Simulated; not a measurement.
# Magnetocrystalline anisotropy of FePt (Tetraferroplatinum)

Spin–orbit coupling ties the moments of FePt (Tetraferroplatinum) to the lattice. Along which direction, and how strongly?

Calculated with an electronic-structure code; PBEsol; plane-wave spin-polarised DFT, collinear, default PAW files, self-consistent single point.

## Step 1: Set-up

Symmetry: P4/mmm, No. 123, tetragonal system. Conventional cell: a = 2.724 Å, b = 2.724 Å, c = 3.720 Å, α = 90.00°, β = 90.00°, γ = 90.00°. Nearest to Fe lie 8 Pt at 2.68 Å and 4 Fe at 2.72 Å. Pt has 8 Fe at 2.68 Å and 4 Pt at 2.72 Å nearest. Farther neighbours are not listed.

## Step 2: The magnetic state

The anisotropy is taken about the antiferromagnetic state from the start «antiferro q=(0,0,1/2) +−», the lowest with moments of 6 typed orders that finished; other orders were not tried. Wavevectors q are in fractions of the reciprocal vectors of the smallest cell of the crystal, not of the conventional one.

Contents of input.yaml:

```yaml
crystal:
  lattice:
    - [2.7235, 0.0, 0.0]
    - [0.0, 2.7235, 0.0]
    - [0.0, 0.0, 7.44]
  atoms:
    - { symbol: Fe, position: [0.0, 0.0, 0.0], spin: 2.8 }
    - { symbol: Fe, position: [0.0, 0.0, 0.5], spin: -2.8 }
    - { symbol: Pt, position: [0.5, 0.5, 0.25] }
    - { symbol: Pt, position: [0.5, 0.5, 0.75] }
magnetization:
  spin_polarized: true
kpoints:
  mp_grid: { grid: [12, 12, 5] }
hamiltonian:
  xc: pbesol
scf:
  occupations: { method: fermi_dirac, width: 0.1 }
  lower_state_search: "off"
checkpoint:
  write: ground.run
  compress: false
  write_wavefunctions: false
  write_every: 100000
```

On the command line:

```console
dft run input.yaml --threads 4 --pin off --max-ram 8192MiB --backend cpu --events-out ev --progress --plain --runs-dir out
```

Numbers of over 12 decimals in the logs are rounded to 6 here.

Output:

```text
Engine: dft, x86_64-unknown-linux-gnu
Pseudopotentials: kind: paw
Pseudopotential: Fe, paw, valence charge 16, recommended cutoff 420 eV (normal), Fe.paw
Pseudopotential: Pt, paw, valence charge 18, recommended cutoff 420 eV (normal), Pt.paw
Functional definition: PBEsol
  exchange = pbesol_x
  correlation = pbesol_c
Crystal: 4 atoms, lattice volume = 55.186 Å³
Basis set: ecut = 420 eV, 1093 PW (Γ)
Bands: 45, of which v1, the nominal top of the filled ones, is band 34 counted from 1 (33 counted from 0)
Symmetry: 16 space group operations
Space group: P4/mmm (ITA 123), of the structure as read, at distance tolerance 3.8e-5 Å
Magnetic group: BNS 123.348 (UNI 1008), of the structure as read, at distance tolerance 3.8e-5 Å
k-points: 84 of 720
Non-local potential: Fe, projectors of the file, l = 0: 3, l = 1: 2, l = 2: 3, l = 3: 1
Non-local potential: Pt, projectors of the file, l = 0: 3, l = 1: 2, l = 2: 2, l = 3: 1
PAW form: soft (Blöchl's): semilocal exchange-correlation on the pseudo side does not see the compensation charge
PAW frozen core: Fe, regenerated for the run's functional, and the local potential with it (the file was generated under x = pbe(κ = 0.804, μ = 0.219515), c = pbe(β = 0.066725))
PAW frozen core: Pt, regenerated for the run's functional, and the local potential with it (the file was generated under x = pbe(κ = 0.804, μ = 0.219515), c = pbe(β = 0.066725))
PAW one-centre angular grid: Fe, 590 points (default); XC on 64 Gauss nodes
PAW one-centre angular grid: Pt, 590 points (default); XC on 64 Gauss nodes
Initial density: superposition of atomic densities (chi_scale 0.1, normalization cell)
Starting moments: Σ|m| = 5.6 μB on 2 of 4 sites
Starting magnetic order: antiferromagnet; a translation exchanges its spin sublattices: spin-degenerate at every k-point
Initial wavefunctions: pseudopotential atomic-orbital guess
Functional: x = pbesol(κ = 0.804, μ = 0.123457), c = pbesol(β = 0.046)
SCF iter   1: F=—  HF=-33670.935296 eV  |F-HF|=—  |Δ(HF+E_count)|=         —  Δρ=1.50e-1 (↑1.50e-1 ↓1.50e-1)  dr2=6.28e1  dr2_m=2.58e0  M=0.000 μB ∫|m|=3.342 μB  β_m=0.30  ethr=3.10e-3  ⟨swp⟩=5.5  Hψ=12382  notcnv=0  defer=87
preconditioner: auto → Kerker (q_TF=auto, 2.825 Å⁻¹)  [metal: Δε(μ)=0.002 eV  Ē_g=8.694 eV  σ=0.100 eV  W_gap=0.01  n_scr=18 (ndim 8)  ℏωp=30.0 eV  f_vac=0.000  D(μ)=5.51/eV (n_scr^D=74)]
spin=Collinear: Kerker preconditioning applied to the charge; magnetization (m = ρ↑ − ρ↓) channel mixes plain (no charge-response kernel on spin).
SCF iter   2: F=—  HF=-33667.683510 eV  |F-HF|=—  |Δ(HF+E_count)|=    3.25e0  Δρ=9.18e-2 (↑9.18e-2 ↓9.18e-2)  dr2=1.21e1  dr2_m=2.76e-1  M=0.000 μB ∫|m|=5.494 μB  β_m=1.00  ethr=3.10e-3  ⟨swp⟩=3.0  Hψ=8231  notcnv=0  defer=155
SCF iter   3: F=—  HF=-33666.171727 eV  |F-HF|=—  |Δ(HF+E_count)|=    1.51e0  Δρ=2.98e-2 (↑2.98e-2 ↓2.98e-2)  dr2=1.17e0  dr2_m=6.96e-2  M=0.000 μB ∫|m|=5.669 μB  β_m=1.00  ethr=3.10e-3  ⟨swp⟩=3.0  Hψ=7363  notcnv=0  defer=148
SCF iter   4: F=—  HF=-33665.993463 eV  |F-HF|=—  |Δ(HF+E_count)|=   1.78e-1  Δρ=1.29e-2 (↑1.29e-2 ↓1.29e-2)  dr2=2.74e-1  dr2_m=2.07e-2  M=0.000 μB ∫|m|=5.744 μB  β_m=1.00  ethr=1.72e-3  ⟨swp⟩=2.2  Hψ=6401  notcnv=0  defer=154
SCF iter   5: F=—  HF=-33666.043235 eV  |F-HF|=—  |Δ(HF+E_count)|=   4.98e-2  Δρ=1.42e-2 (↑1.42e-2 ↓1.42e-2)  dr2=2.38e-1  dr2_m=5.23e-2  M=0.000 μB ∫|m|=6.012 μB  β_m=1.00  ethr=4.03e-4  ⟨swp⟩=2.1  Hψ=5162  notcnv=0  defer=154
SCF iter   6: F=—  HF=-33666.044889 eV  |F-HF|=—  |Δ(HF+E_count)|=   1.65e-3  Δρ=1.39e-3 (↑1.39e-3 ↓1.39e-3)  dr2=9.47e-4  dr2_m=5.28e-4  M=0.000 μB ∫|m|=6.021 μB  β_m=1.00  ethr=3.51e-4  ⟨swp⟩=2.0  Hψ=4881  notcnv=0  defer=153
SCF iter   7: F=—  HF=-33666.098434 eV  |F-HF|=—  |Δ(HF+E_count)|=   5.35e-2  Δρ=2.17e-3 (↑2.17e-3 ↓2.17e-3)  dr2=6.43e-4  dr2_m=1.95e-3  M=0.000 μB ∫|m|=6.064 μB  β_m=1.00  ethr=1.39e-6  ⟨swp⟩=2.0  Hψ=6398  notcnv=0  defer=153
SCF iter   8: F=—  HF=-33666.124515 eV  |F-HF|=—  |Δ(HF+E_count)|=   2.61e-2  Δρ=1.62e-3 (↑1.62e-3 ↓1.62e-3)  dr2=6.98e-4  dr2_m=1.17e-3  M=0.000 μB ∫|m|=6.102 μB  β_m=1.00  ethr=9.45e-7  ⟨swp⟩=2.0  Hψ=6741  notcnv=0  defer=153
SCF iter   9: F=—  HF=-33666.140377 eV  |F-HF|=—  |Δ(HF+E_count)|=   1.59e-2  Δρ=1.36e-3 (↑1.36e-3 ↓1.36e-3)  dr2=8.24e-4  dr2_m=8.33e-4  M=0.000 μB ∫|m|=6.132 μB  β_m=0.30  ethr=9.45e-7  ⟨swp⟩=2.0  Hψ=6311  notcnv=0  defer=153
Mixer restart at iter 9: flushing history
spin-set hold released at iteration 9 (site moments contracting): the magnetisation degrees of freedom join the quasi-Newton model from the next iteration; the mixer history was flushed
SCF iter  10: F=—  HF=-33666.152124 eV  |F-HF|=—  |Δ(HF+E_count)|=   1.17e-2  Δρ=1.73e-3 (↑1.73e-3 ↓1.73e-3)  dr2=3.25e-4  dr2_m=1.46e-3  M=0.000 μB ∫|m|=6.150 μB  β_m=0.59  ethr=9.45e-7  ⟨swp⟩=2.0  Hψ=6301  notcnv=0  defer=153
SCF iter  11: F=—  HF=-33666.166500 eV  |F-HF|=—  |Δ(HF+E_count)|=   1.44e-2  Δρ=2.65e-3 (↑2.65e-3 ↓2.65e-3)  dr2=8.36e-3  dr2_m=1.96e-3  M=0.000 μB ∫|m|=6.232 μB  β_m=0.67  ethr=4.78e-7  ⟨swp⟩=2.6  Hψ=6762  notcnv=0  defer=153
SCF iter  12: F=—  HF=-33666.165724 eV  |F-HF|=—  |Δ(HF+E_count)|=   7.76e-4  Δρ=9.86e-4 (↑9.86e-4 ↓9.86e-4)  dr2=1.17e-3  dr2_m=1.52e-4  M=0.000 μB ∫|m|=6.223 μB  β_m=0.70  ethr=4.78e-7  ⟨swp⟩=2.2  Hψ=6496  notcnv=0  defer=153
SCF iter  13: F=—  HF=-33666.165831 eV  |F-HF|=—  |Δ(HF+E_count)|=   1.07e-4  Δρ=3.43e-4 (↑3.43e-4 ↓3.43e-4)  dr2=1.47e-4  dr2_m=1.20e-5  M=0.000 μB ∫|m|=6.226 μB  β_m=0.85  ethr=4.78e-7  ⟨swp⟩=2.0  Hψ=6321  notcnv=0  defer=153
SCF iter  14: F=—  HF=-33666.165833 eV  |F-HF|=—  |Δ(HF+E_count)|=   1.92e-6  Δρ=3.37e-5 (↑3.37e-5 ↓3.37e-5)  dr2=2.10e-6  dr2_m=1.72e-8  M=0.000 μB ∫|m|=6.229 μB  β_m=0.90  ethr=2.16e-7  ⟨swp⟩=2.0  Hψ=4403  notcnv=0  defer=153
SCF iter  15: F=—  HF=-33666.165833 eV  |F-HF|=—  |Δ(HF+E_count)|=   1.28e-7  Δρ=1.02e-5 (↑1.02e-5 ↓1.02e-5)  dr2=2.50e-7  dr2_m=2.92e-9  M=0.000 μB ∫|m|=6.229 μB  β_m=0.95  ethr=3.09e-9  ⟨swp⟩=2.1  Hψ=5735  notcnv=0  defer=153
SCF iter  16: F=—  HF=-33666.165833 eV  |F-HF|=—  |Δ(HF+E_count)|=   5.47e-8  Δρ=1.11e-5 (↑1.11e-5 ↓1.11e-5)  dr2=2.87e-7  dr2_m=1.99e-9  M=0.000 μB ∫|m|=6.229 μB  β_m=0.95  ethr=1.47e-10  ⟨swp⟩=3.0  Hψ=9383  notcnv=0
SCF iter  17: F=-33666.165833 eV  HF=-33666.165833 eV  |F-HF|=2.15e-9  |Δ(HF+E_count)|=   3.34e-8  Δρ=8.07e-7 (↑8.07e-7 ↓8.07e-7)  dr2=1.92e-9  dr2_m=1.00e-10  M=0.000 μB ∫|m|=6.229 μB  ethr=1.47e-10  ⟨swp⟩=1.0  Hψ=7829  notcnv=0
SCF 1 converged in 17 iterations: F = -33666.165833 eV  dr2 = 1.92e-9
[...]
SCF converged after 17 iterations
Magnetization: 0.0000 μB (34.0000 up, 34.0000 down)
Absolute magnetization: 6.2390 μB (∫|ρ↑−ρ↓|, with the PAW one-centre terms)
Spin contamination: 3.0733 ħ² per cell (⟨S²⟩ above its minimum at these occupations)
Per-site moments (μB) at R_I (Å): [(2.931372, 1.104416), (-2.931372, 1.104416), (6.817633489573837e-16, 1.104416), (-6.830621467147398e-16, 1.104416)]
Free energy (F): -33666.165833 eV
Harris-Foulkes:  -33666.165833 eV  (|F-HF|=2.15e-9)
Internal energy: -33666.048273 eV  (E = F + TS)
E sigma→0 (E₀):  -33666.107053 eV
Entropy (-TS):   -0.117560 eV (-29.390 meV/atom)
Fermi energy:    20.462685 eV
--- Per-component energies (eV) ---
  E_band       = -745.786003
  E_kinetic    = 1967.834681
  E_local      = -7296.561793  (includes V_loc(G=0)·N_el)
  E_nonlocal   = 851.522558
  E_hartree    = 2909.042894
  E_xc         = -753.146259
  E_vxc        = -905.294930  (∫ρ·V_xc dr)
  E_paw        = -21305.325892  (= ΣΔE_a)
  E_vpaw       = -1181.374593  (= ΣTr[D̂ρ^β])
  E_aug_tail   = 0.002051  (compensation charges beyond the density's cutoff)
  E_ewald      = -10040.348879
  E_core_change = 0.932366  (= ΣΔE_core)
  E_smearing   = -0.117560  (= −TS)
  E_closure    = -0.000000  (closes the sum)
  Σ components = -33666.165833   (vs F -33666.165833, Δ=0.00e0)
```

Elapsed: 2.6 s, on 4 threads of AMD EPYC 9R14 (Zen 4), shared host; peak memory 0.64 GiB; 9.3 s of CPU time.

In the SCF lines HF is the Harris–Foulkes energy and dr2 the Hartree energy of the density residual, in eV; the loop may stop once dr2 is under the threshold and the program's other checks hold. Hψ counts applications of the Hamiltonian.

Site moment by atom:

```csv
atom,site moment (μB)
Fe1,2.93
Fe2,-2.93
Pt3,0.00
Pt4,0.00
```

## Step 3: Anisotropy on a 8×8×3 mesh

Without spin–orbit coupling the computed energy does not depend on the moments' direction. This run adds it in second variation and turns the moments along several directions.

input.yaml, the sections that differ from step 2:

```yaml
crystal:
  lattice:
    - [2.7235, 0.0, 0.0]
    - [0.0, 2.7235, 0.0]
    - [0.0, 0.0, 7.44]
  atoms:
    - { symbol: Fe, position: [0.0, 0.0, 0.0], spin: 2.9 }
    - { symbol: Fe, position: [0.0, 0.0, 0.5], spin: -2.9 }
    - { symbol: Pt, position: [0.5, 0.5, 0.25] }
    - { symbol: Pt, position: [0.5, 0.5, 0.75] }
output:
  eigenstates:
    nscf_kmesh: { grid: [8, 8, 3] }
    top_band: c68
    magnetocrystalline_anisotropy: {}
checkpoint:
  read: ground.run
# magnetization, kpoints, hamiltonian, scf: as in step 2
```

Output:

```text
Warning: checkpoint.read: spin seed differs: saved …, current …; the loaded state replaces the seed-built initial guess (but the starting_ns of a DFT+U solve that opens without the state's occupation matrices), so the run may converge into the producing seed's basin, or, where the symmetry group that follows from this deck's starting moments and starting_ns does not hold the saved magnetisation, lose that magnetisation at its first build. Where atoms have moved since the state was saved, this difference can also decide whether moments are moved with them. A self-consistent run of this deck without the state starts from its starting moments and, under a DFT+U term, its starting_ns
[...]
Crystal: 4 atoms, lattice volume = 55.186 Å³
Basis set: ecut = 420 eV, 1093 PW (Γ)
Bands: 45, of which v1, the nominal top of the filled ones, is band 34 counted from 1 (33 counted from 0)
Symmetry: 16 space group operations
[...]
k-points: 84 of 720
[...]
Stability of the state it starts from, as read at its close in the collinear treatment: not read negative (Ritz values of 1 − χ₀K, real part plus size of imaginary part, from 0.67 to 0.68, by its mixing steps under the symmetry group of the SCF that read it); its run was given moments
Starting moments: Σ|m| = 5.8 μB on 2 of 4 sites; this step starts from the density that it was given
[...]
the translation (0, 0, 0.5) carries every atom to within crystal.symmetry.tolerance of an atom of its element with the starting moment reversed, but both spin channels are solved: the run starts from a saved state that isn't shown to keep it, or this solve from the single point that its walk made first
iter 1 solved again at ethr=2.98e-8 eV; its pass at ethr=3.10e-3 eV (dr2=2.03e-5 eV) is discarded
SCF iter   1: F=—  HF=-33666.165833 eV  |F-HF|=—  |Δ(HF+E_count)|=         —  Δρ=7.45e-7 (↑7.41e-7 ↓7.45e-7)  dr2=1.76e-9  dr2_m=4.81e-11  M=0.000 μB ∫|m|=6.229 μB  β_m=0.30  ethr=2.98e-8  ⟨swp⟩=3.0  Hψ=46553  notcnv=0
eigensolver tolerance schedule: the retry pair's looser diagonalisation over-reported the residual by 11481.01 of it (diagonalisation noise at 0.12 of the residual, at the tolerance the schedule requests for it); recorded, not acted on — ethr = c·dr2/N_el stays at c = 1.0e-1
[...]
SCF iter   2: F=-33666.165833 eV  HF=-33666.165833 eV  |F-HF|=9.46e-10  |Δ(HF+E_count)|=   1.40e-9  Δρ=7.90e-7 (↑7.90e-7 ↓7.70e-7)  dr2=1.16e-9  dr2_m=1.59e-10  M=0.000 μB ∫|m|=6.229 μB  ethr=2.60e-12  ⟨swp⟩=5.8  Hψ=25037  notcnv=0
SCF 1 converged in 2 iterations: F = -33666.165833 eV  dr2 = 1.16e-9
[...]
NSCF: frozen V_eff on 30 k-points
Magnetocrystalline anisotropy: 0 of 30 k-points coupled
Magnetocrystalline anisotropy: 30 of 30 k-points coupled
SCF converged after 2 iterations
Magnetization: 0.0000 μB (34.0000 up, 34.0000 down)
Absolute magnetization: 6.2390 μB (∫|ρ↑−ρ↓|, with the PAW one-centre terms)
[...]
Per-site moments (μB) at R_I (Å): [(2.931369, 1.104416), (-2.931369, 1.104416), (-4.510183308333492e-9, 1.104416), (-4.510183263197715e-9, 1.104416)]
Free energy (F): -33666.165833 eV
[...]
Internal energy: -33666.048273 eV  (E = F + TS)
E sigma→0 (E₀):  -33666.107053 eV
Entropy (-TS):   -0.117560 eV (-29.390 meV/atom)
Fermi energy:    20.462681 eV
[...]
--- Band table (eV; the first three rows and the last of 168) ---
  k-point 0 ↑: bands = [... 30 lower, 19.0852, 19.0852, 19.3701, 19.6577, 19.7397, 20.7120, 21.6357, 21.6357, ... 7 higher]
  k-point 1 ↑: bands = [... 30 lower, 19.2017, 19.2017, 19.3580, 19.6121, 19.7847, 20.6870, 21.5779, 21.5779, ... 7 higher]
  k-point 2 ↑: bands = [... 30 lower, 19.3382, 19.3676, 19.3676, 19.5681, 19.8276, 20.4179, 21.0741, 21.4788, ... 7 higher]
  k-point 83 ↓: bands = [... 30 lower, 19.9651, 20.7403, 21.0995, 21.1011, 21.5804, 22.2173, 24.0538, 24.0538, ... 7 higher]
```

It took 29 s on 4 threads; peak memory 0.66 GiB; 1.9 min of CPU time.

Numbers from this step:

```yaml
free_energy: -33666.1658 eV
symmetry_operations: 16
final_state: antiferromagnetic
kernel_scale: 1.004
goldstone_residual: 0.007595
uniaxial_constants_k1_k2: -1.121, 0.05295 meV
k1_k2_by_tetrahedra: -0.4125, -0.05666 meV
```

Force theorem, second variation; meV a cell from the first direction. Anisotropy, by row:

```
     x       y       z  energy (meV)  energy tetrahedra (meV)  beyond first order (meV)  on atom Fe1 (meV)  on atom Fe2 (meV)  on atom Pt3 (meV)  on atom Pt4 (meV)
     0       0       1             0                        0                  0.001332                  0                  0                  0                  0
     1       0       0        -1.061                  -0.4768                  0.001346             0.1158             0.1158            -0.2929            -0.2929
0.7071  0.7071       0        -1.074                  -0.4615                   0.00133             0.1211             0.1211            -0.3074            -0.3074
0.7071       0  0.7071       -0.5454                  -0.2223                  0.001802            0.05944            0.05944            -0.1606            -0.1606
```

Energies count from the first direction. A cell here is the cell of the run, with 4 atoms. «Beyond first order» is the run's estimate of what its approximation leaves out. The last columns give the parts found on single atoms, which need not add up to the whole.

The directions spread over 1.07 meV a cell, the easiest of those tried, (0.71, 0.71, 0.00), lying 90° from the conventional c axis. The largest of the run's measures of uncertainty (scatter between sub-meshes where computed, gap between the sums, terms beyond first order) is 0.613 meV.

## Step 4: Anisotropy on a 12×12×5 mesh

Differences of this size are sensitive to the sampling, so the pass is repeated on another mesh.

input.yaml, as its differences from that of step 3:

```diff
@@ -21,3 +21,3 @@
   eigenstates:
-    nscf_kmesh: { grid: [8, 8, 3] }
+    nscf_kmesh: { grid: [12, 12, 5] }
     top_band: c68
```

Output:

```text
[...]
Crystal: 4 atoms, lattice volume = 55.186 Å³
Basis set: ecut = 420 eV, 1093 PW (Γ)
Bands: 45, of which v1, the nominal top of the filled ones, is band 34 counted from 1 (33 counted from 0)
Symmetry: 16 space group operations
[...]
k-points: 84 of 720
[...]
SCF iter   2: F=-33666.165833 eV  HF=-33666.165833 eV  |F-HF|=9.46e-10  |Δ(HF+E_count)|=   1.40e-9  Δρ=7.90e-7 (↑7.90e-7 ↓7.70e-7)  dr2=1.16e-9  dr2_m=1.59e-10  M=0.000 μB ∫|m|=6.229 μB  ethr=2.60e-12  ⟨swp⟩=5.8  Hψ=25037  notcnv=0
SCF 1 converged in 2 iterations: F = -33666.165833 eV  dr2 = 1.16e-9
[...]
Magnetocrystalline anisotropy: 0 of 84 k-points coupled
Magnetocrystalline anisotropy: 64 of 84 k-points coupled
Magnetocrystalline anisotropy: 84 of 84 k-points coupled
SCF converged after 2 iterations
Magnetization: 0.0000 μB (34.0000 up, 34.0000 down)
Absolute magnetization: 6.2390 μB (∫|ρ↑−ρ↓|, with the PAW one-centre terms)
[...]
Per-site moments (μB) at R_I (Å): [(2.931369, 1.104416), (-2.931369, 1.104416), (-4.510183308333492e-9, 1.104416), (-4.510183263197715e-9, 1.104416)]
Free energy (F): -33666.165833 eV
[...]
Internal energy: -33666.048273 eV  (E = F + TS)
E sigma→0 (E₀):  -33666.107053 eV
Entropy (-TS):   -0.117560 eV (-29.390 meV/atom)
Fermi energy:    20.462681 eV
[...]
--- Band table (eV; the first three rows and the last of 168) ---
  k-point 0 ↑: bands = [... 30 lower, 19.0852, 19.0852, 19.3701, 19.6577, 19.7397, 20.7120, 21.6357, 21.6357, ... 7 higher]
  k-point 1 ↑: bands = [... 30 lower, 19.2017, 19.2017, 19.3580, 19.6121, 19.7847, 20.6870, 21.5779, 21.5779, ... 7 higher]
  k-point 2 ↑: bands = [... 30 lower, 19.3382, 19.3676, 19.3676, 19.5681, 19.8276, 20.4179, 21.0741, 21.4788, ... 7 higher]
  k-point 83 ↓: bands = [... 30 lower, 19.9651, 20.7403, 21.0995, 21.1011, 21.5804, 22.2173, 24.0538, 24.0538, ... 7 higher]
```

It took 36 s on 4 threads; peak memory 0.89 GiB; 2.3 min of CPU time.

This step gave:

```yaml
free_energy: -33666.1658 eV
symmetry_operations: 16
final_state: antiferromagnetic
kernel_scale: 1.007
goldstone_residual: 0.007026
uniaxial_constants_k1_k2: 0.3908, -0.02244 meV
k1_k2_by_tetrahedra: 0.7291, -0.4749 meV
```

(Continued in part 2 of 2.)

[Logs and program files are shortened in this print: banners, set-up blocks, solver, clock and traceback lines can be left out without a mark of their own.]

[Logs are printed without paths, hosts, clocks, repeated set-up lines and the standing remarks that a program may print on its own settings, such as how far it seeks lower states.]

[Hosts, paths, dates, database ids (printed as entryN), source tags and the programs' standing remarks are cut or masked in the printed files.]

[Where a cell is said to come from a database of computed structures, the database is the Materials Project.]
